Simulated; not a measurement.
## The F-mu-F state in CaF2, relaxed at several levels

Aim: how far the two fluorines close in on a positive muon (a proton in these runs) in CaF2, at several levels, against the distance measured by muon spin relaxation.

Calculated with an electronic-structure code; DFT, PBE, plane-wave PAW, PAW set soft_2, no spin, scalar-relativistic.

### Step 1. The starting structure

The cell holds 25 atoms: 1 H, 16 F and 8 Ca. Its edges and angles: a = 7.724 Å, b = 7.724 Å, c = 7.724 Å, α = 60.0°, β = 60.0°, γ = 60.0°. It derives from CaF2 (Fluorite). Nearest the centre at fractional (0.250, 0.500, 0.500): H1 at 0.00 Å, F2 at 1.27 Å, F3 at 1.27 Å, Ca11 at 1.93 Å, Ca7 at 1.93 Å, F13 at 3.05 Å, F23 at 3.05 Å, F21 at 3.05 Å. The cell carries charge +1.

### Step 2. Relaxation

The proton starts midway between two fluorines, which are moved a little towards it; the cell carries one positive charge.

File input.yaml:

```yaml
crystal:
  lattice:
    - [0.0, 5.462, 5.462]
    - [5.462, 0.0, 5.462]
    - [5.462, 5.462, 0.0]
  atoms:
    - { symbol: H, position: [0.25, 0.5, 0.5] }
    - { symbol: F, position: [0.36584584, 0.38415416, 0.38415416] }
    - { symbol: F, position: [0.13415416, 0.61584584, 0.61584584] }
    - { symbol: Ca, position: [0.0, 0.0, 0.0] }
    - { symbol: Ca, position: [0.0, 0.0, 0.5] }
    - { symbol: Ca, position: [0.0, 0.5, 0.0] }
    - { symbol: Ca, position: [0.0, 0.5, 0.5] }
    - { symbol: Ca, position: [0.5, 0.0, 0.0] }
    - { symbol: Ca, position: [0.5, 0.0, 0.5] }
    - { symbol: Ca, position: [0.5, 0.5, 0.0] }
    - { symbol: Ca, position: [0.5, 0.5, 0.5] }
    - { symbol: F, position: [0.375, 0.375, 0.875] }
    - { symbol: F, position: [0.375, 0.875, 0.375] }
    - { symbol: F, position: [0.375, 0.875, 0.875] }
    - { symbol: F, position: [0.875, 0.375, 0.375] }
    - { symbol: F, position: [0.875, 0.375, 0.875] }
    - { symbol: F, position: [0.875, 0.875, 0.375] }
    - { symbol: F, position: [0.875, 0.875, 0.875] }
    - { symbol: F, position: [0.125, 0.125, 0.125] }
    - { symbol: F, position: [0.125, 0.125, 0.625] }
    - { symbol: F, position: [0.125, 0.625, 0.125] }
    - { symbol: F, position: [0.625, 0.125, 0.125] }
    - { symbol: F, position: [0.625, 0.125, 0.625] }
    - { symbol: F, position: [0.625, 0.625, 0.125] }
    - { symbol: F, position: [0.625, 0.625, 0.625] }
total_charge: 1
kpoints:
  mp_grid: { grid: [2, 2, 2] }
scf:
  lower_state_search: "off"
  occupations: { method: fermi_dirac, width: 0.01 }
hamiltonian:
  xc: pbe
output:
  efg: { contact_densities: true, quadrupole_moments_barn: { Ca: -0.0408 } }
  forces: true
relax:
  f_tol: 0.03
  max_steps: 40
```

Started as:

```sh
dft run input.yaml --threads 8 --pin off --max-ram 16384MiB --backend cpu --events-out ev --progress --plain --runs-dir out
```

Numbers of over 12 decimals in the logs are rounded to 6 here.

The program printed:

```text
Engine: dft, aarch64-unknown-linux-gnu
Pseudopotentials: kind: paw
Pseudopotential: H, paw, valence charge 1, recommended cutoff 420 eV (normal), H.paw
Pseudopotential: F, paw, valence charge 7, recommended cutoff 420 eV (normal), F.paw
Pseudopotential: Ca, paw, valence charge 10, recommended cutoff 420 eV (normal), Ca.paw
Functional definition: PBE
  parameter kappa = 0.804
  parameter beta = 0.066725
  exchange = pbe_x(kappa = kappa, mu = beta*pi^2/3)
  correlation = pbe_c(beta = beta)
Crystal: 25 atoms, lattice volume = 325.901 Å³
Basis set: ecut = 420 eV, 6375 PW (Γ), exchange–correlation on 108×108×108 points (8 copies of the dense FFT grid, shifted against one another)
Bands: 121, of which v1, the nominal top of the filled ones, is band 96 counted from 1 (95 counted from 0)
Symmetry: 8 space group operations
Space group: Immm (ITA 71), of the structure as read, at distance tolerance 6.9e-5 Å
k-points: 5 of 8
Non-local potential: H, projectors of the file, l = 0: 2, l = 1: 1
Non-local potential: F, projectors of the file, l = 0: 2, l = 1: 2, l = 2: 1
Non-local potential: Ca, projectors of the file, l = 0: 3, l = 1: 2, l = 2: 2
PAW form: soft (Blöchl's): semilocal exchange-correlation on the pseudo side does not see the compensation charge
PAW one-centre angular grid: H, 110 points (default); XC on 64 Gauss nodes
PAW one-centre angular grid: F, 110 points (default); XC on 64 Gauss nodes
PAW one-centre angular grid: Ca, 110 points (default); XC on 64 Gauss nodes
Initial density: superposition of atomic densities (neutral atoms scaled as one to the charged cell's electrons: chi_scale 0, normalization atom), corrected by the library's trained network
Initial wavefunctions: pseudopotential atomic-orbital guess
Functional: x = pbe(κ = 0.804, μ = 0.219515), c = pbe(β = 0.066725)
SCF iter   1: F=—  HF=-27538.665954 eV  |F-HF|=—  |Δ(HF+E_count)|=         —  Δρ=1.59e-2  dr2=6.59e-1  ethr=1.77e-3  ⟨swp⟩=7.8  Hψ=2761  notcnv=0  defer=47
preconditioner: auto → Resta (q_TF=auto, 2.498 Å⁻¹)  ε∞=3.2  [insulator: Δε(μ)=6.377 eV  Ē_g=18.293 eV  σ=0.010 eV  W_gap=1.00  n_scr=64 (ndim 8)  ℏωp=27.3 eV  f_vac=0.106  D(μ)=0.00/eV (n_scr^D=0)  ε∞_Penn≈3.2]
SCF iter   2: F=—  HF=-27538.483517 eV  |F-HF|=—  |Δ(HF+E_count)|=   1.82e-1  Δρ=4.45e-3  dr2=8.43e-2  ethr=3.43e-4  ⟨swp⟩=2.8  Hψ=981  notcnv=0  defer=92
SCF iter   3: F=—  HF=-27538.465112 eV  |F-HF|=—  |Δ(HF+E_count)|=   1.84e-2  Δρ=2.00e-3  dr2=2.83e-2  ethr=4.39e-5  ⟨swp⟩=3.0  Hψ=814  notcnv=0  defer=92
SCF iter   4: F=—  HF=-27538.458748 eV  |F-HF|=—  |Δ(HF+E_count)|=   6.36e-3  Δρ=6.05e-4  dr2=1.45e-3  ethr=1.48e-5  ⟨swp⟩=3.8  Hψ=1070  notcnv=0  defer=92
[...]
relax step   5: F+E_penalty+E_count = -27539.93581377 eV  Δ(F+E_penalty+E_count) = -1.410e-3 eV  max|allowed force component| = 6.561e-3 eV/Å  Δτ_max = 0.0078 Å  (6 SCF iters, accepted)
SCF converged after 6 iterations
Free energy (F): -27539.935814 eV
Harris-Foulkes:  -27539.935814 eV  (|F-HF|=9.86e-9)
Internal energy: -27539.935814 eV  (E = F + TS)
E sigma→0 (E₀):  -27539.935814 eV
Fermi energy:    7.037148 eV
[...]
--- Forces (eV/Å), atoms counted from 1 ---
  atom   1  H      0.00000000     0.00000000     0.00000000
  atom   2  F      0.00656137    -0.00000000    -0.00000000
  atom   3  F     -0.00656137     0.00000000    -0.00000000
  atom   4  Ca     0.00000000     0.00472409     0.00472409
  atom   5  Ca    -0.00168178     0.00101322    -0.00101322
  atom   6  Ca    -0.00168178    -0.00101322     0.00101322
  atom   7  Ca     0.00000000     0.00242026     0.00242026
  atom   8  Ca     0.00000000    -0.00472409    -0.00472409
[...]
atom  22  F     -0.00376323    -0.00000000     0.00000000
  atom  23  F      0.00165941    -0.00301039    -0.00156632
  atom  24  F      0.00165941    -0.00156632    -0.00301039
  atom  25  F     -0.00334872    -0.00000000    -0.00000000
  max |Σ_I F_I| component: 2.60e-18 eV/Å
--- PAW observables at the nuclei: V_zz in 10²¹ V/m², potentials from the cell's mean, atoms counted from 1 ---
[...]
atom  23  F  V_zz =    -0.418913   η = 0.5912   by run symmetry: allowed
            electrostatic potential = -738.041746 V   contact ρ = 3126.531459 e/Å³
  atom  24  F  V_zz =    -0.418913   η = 0.5912   by run symmetry: allowed
            electrostatic potential = -738.041746 V   contact ρ = 3126.531459 e/Å³
  atom  25  F  V_zz =    -1.136851   η = 0.8544   by run symmetry: allowed
            electrostatic potential = -737.422403 V   contact ρ = 3126.431375 e/Å³
--- Relaxed structure (5 steps of the walk, 5 accepted, 0 SCFs on fresh bases) ---
  F+E_penalty+E_count = -27539.93581377 eV   max|allowed force component| = 6.561e-3 eV/Å
  atoms:
    - { symbol: H, position: [0.25, 0.5, 0.5] }
    - { symbol: F, position: [0.353751, 0.396249, 0.396249] }
    - { symbol: F, position: [0.146249, 0.603751, 0.603751] }
    - { symbol: Ca, position: [-0.00120985, -2.168404344971009e-19, 2.168404344971009e-19] }
    - { symbol: Ca, position: [0.00269957, 0.000813122, 0.493788] }
    - { symbol: Ca, position: [0.00269957, 0.493788, 0.000813122] }
    - { symbol: Ca, position: [-0.031938, 0.5, 0.5] }
    - { symbol: Ca, position: [0.501210, 0.0, 0.0] }
    - { symbol: Ca, position: [0.497300, -0.000813122, 0.506212] }
    - { symbol: Ca, position: [0.497300, 0.506212, -0.000813122] }
    - { symbol: Ca, position: [0.531938, 0.5, 0.500000] }
    - { symbol: F, position: [0.376229, 0.380691, 0.868502] }
    - { symbol: F, position: [0.376229, 0.868502, 0.380691] }
    - { symbol: F, position: [0.373492, 0.876508, 0.876508] }
    - { symbol: F, position: [0.881005, 0.368995, 0.368995] }
    - { symbol: F, position: [0.874578, 0.380691, 0.868502] }
    - { symbol: F, position: [0.874578, 0.868502, 0.380691] }
[...]
- { symbol: F, position: [0.615947, 0.134053, 0.134053] }
    - { symbol: F, position: [0.625422, 0.131498, 0.619309] }
    - { symbol: F, position: [0.625422, 0.619309, 0.131498] }
    - { symbol: F, position: [0.618995, 0.631005, 0.631005] }
```

Wall time 13 s (8 threads of Arm Neoverse N1, shared host); peak memory 1.1 GiB.

Relaxation path:

```csv
step,energy less that of the first step (eV),largest force component (eV/Å)
1,0.0000,2.8365
2,-1.3540,1.1915
3,-1.4726,0.1875
4,-1.4771,0.0443
5,-1.4785,0.0066
```

Forces are held to the 8 operations that the run works with; a distortion that breaks them can't arise in this run.

The atoms that moved most (Å):

```csv
atom,dx,dy,dz,length
Ca11,0.000,0.174,0.174,0.247
Ca7,0.000,-0.174,-0.174,0.247
F2,0.132,0.000,0.000,0.132
F3,-0.132,0.000,0.000,0.132
F18,-0.099,0.000,0.000,0.099
F22,0.099,0.000,0.000,0.099
F25,0.066,0.000,0.000,0.066
F15,-0.066,0.000,0.000,0.066
```

The relaxed structure:

```xyz
25
Lattice="0.0000 5.4620 5.4620 5.4620 0.0000 5.4620 5.4620 5.4620 0.0000" Properties=species:S:1:pos:R:3 pbc="T T T"
H     5.4620    4.0965    4.0965
F     4.3286    4.0965    4.0965
F     6.5954    4.0965    4.0965
Ca    0.0000   -0.0066   -0.0066
Ca    2.7015    2.7118    0.0192
Ca    2.7015    0.0192    2.7118
Ca    5.4620    2.5566    2.5566
Ca    0.0000    2.7376    2.7376
Ca    2.7605    5.4812    2.7118
Ca    2.7605    2.7118    5.4812
Ca    5.4620    5.6364    5.6364
F     6.8231    6.7987    4.1343
F     6.8231    4.1343    6.7987
F     9.5750    6.8275    6.8275
F     4.0309    6.8275    6.8275
F     6.8231    9.5207    6.8563
F     6.8231    6.8563    9.5207
F     9.4596    9.5585    9.5585
F     1.3490    1.3655    1.3655
F     4.1009    4.0587    1.3943
F     4.1009    1.3943    4.0587
F     1.4644    4.0965    4.0965
F     4.1009    6.7987    4.1343
F     4.1009    4.1343    6.7987
F     6.8931    6.8275    6.8275
```

The relaxation ends 59 meV an atom lower, with a largest force component of 0.0066 eV/Å.

### Step 3. All levels

The functional, the cell, the mesh, the cutoff and the datasets are varied to see which of them moves the bond.

Times on 8 threads of Arm Neoverse N1, shared host.

```csv
run,mesh,time,μ–F (Å),F–F (Å),angle (°)
PBE,2×2×2,13 s,1.133,2.267,180
LDA,2×2×2,13 s,1.132,2.264,180
PBEsol,2×2×2,14 s,1.133,2.265,180
r2SCAN,2×2×2,34 s,1.126,2.253,180
RPBE,2×2×2,13 s,1.133,2.265,180
"PBE, cell of 13 atoms",2×2×2,6.1 s,1.143,2.286,180
"PBE, finer mesh",3×3×3,26 s,1.133,2.267,180
"PBE, cutoff 750 eV",2×2×2,29 s,1.133,2.266,180
"PBE, cutoff 350 eV",2×2×2,9.9 s,1.135,2.269,180
PBE on JTH files,2×2×2,79 s,1.135,2.270,180
HSE06 from the PBE positions,1×1×1,34 s,1.117,2.234,180
```

### Step 4. Comparison with measurements

```csv
quantity,measured,calculated,run,agreement
muon-fluorine distance,1.172 Å [1],1.133 Å,PBE,off by -0.039
```

[1] muSR; “DFT+mu: Density Functional Theory for Muon Site Determination” (2023; arxiv:2307.10076).

### Step 5. Summary of results

| Property | Result |
| --- | --- |
| μ–F distance, PBE | 1.133 Å |
| F–F distance, PBE | 2.267 Å |

The two fluorines close to 2.27 Å round the muon, 1.133 Å from it, under PBE. The muon-fluorine distance is 1.133 Å against a measured 1.172 Å (off by -0.039). Over all sound runs the μ–F distance spans 1.117 to 1.143 Å; the hybrid run, on one k-point, gives the shortest. The muon's zero-point motion, left out here, is large for so light a particle and is the likely cause of what remains; the bond is of the kind found in the F–H–F⁻ ion. One centre in a small periodic supercell; charged cells sit in a uniform background, with no compensating defect.

Not shown: 1 run that did not converge.

[Logs are printed without paths, hosts, clocks, repeated set-up lines and the standing remarks that a program may print on its own settings, such as how far it seeks lower states.]

[Hosts, paths, dates, database ids (printed as entryN), source tags and the programs' standing remarks are cut or masked in the printed files.]
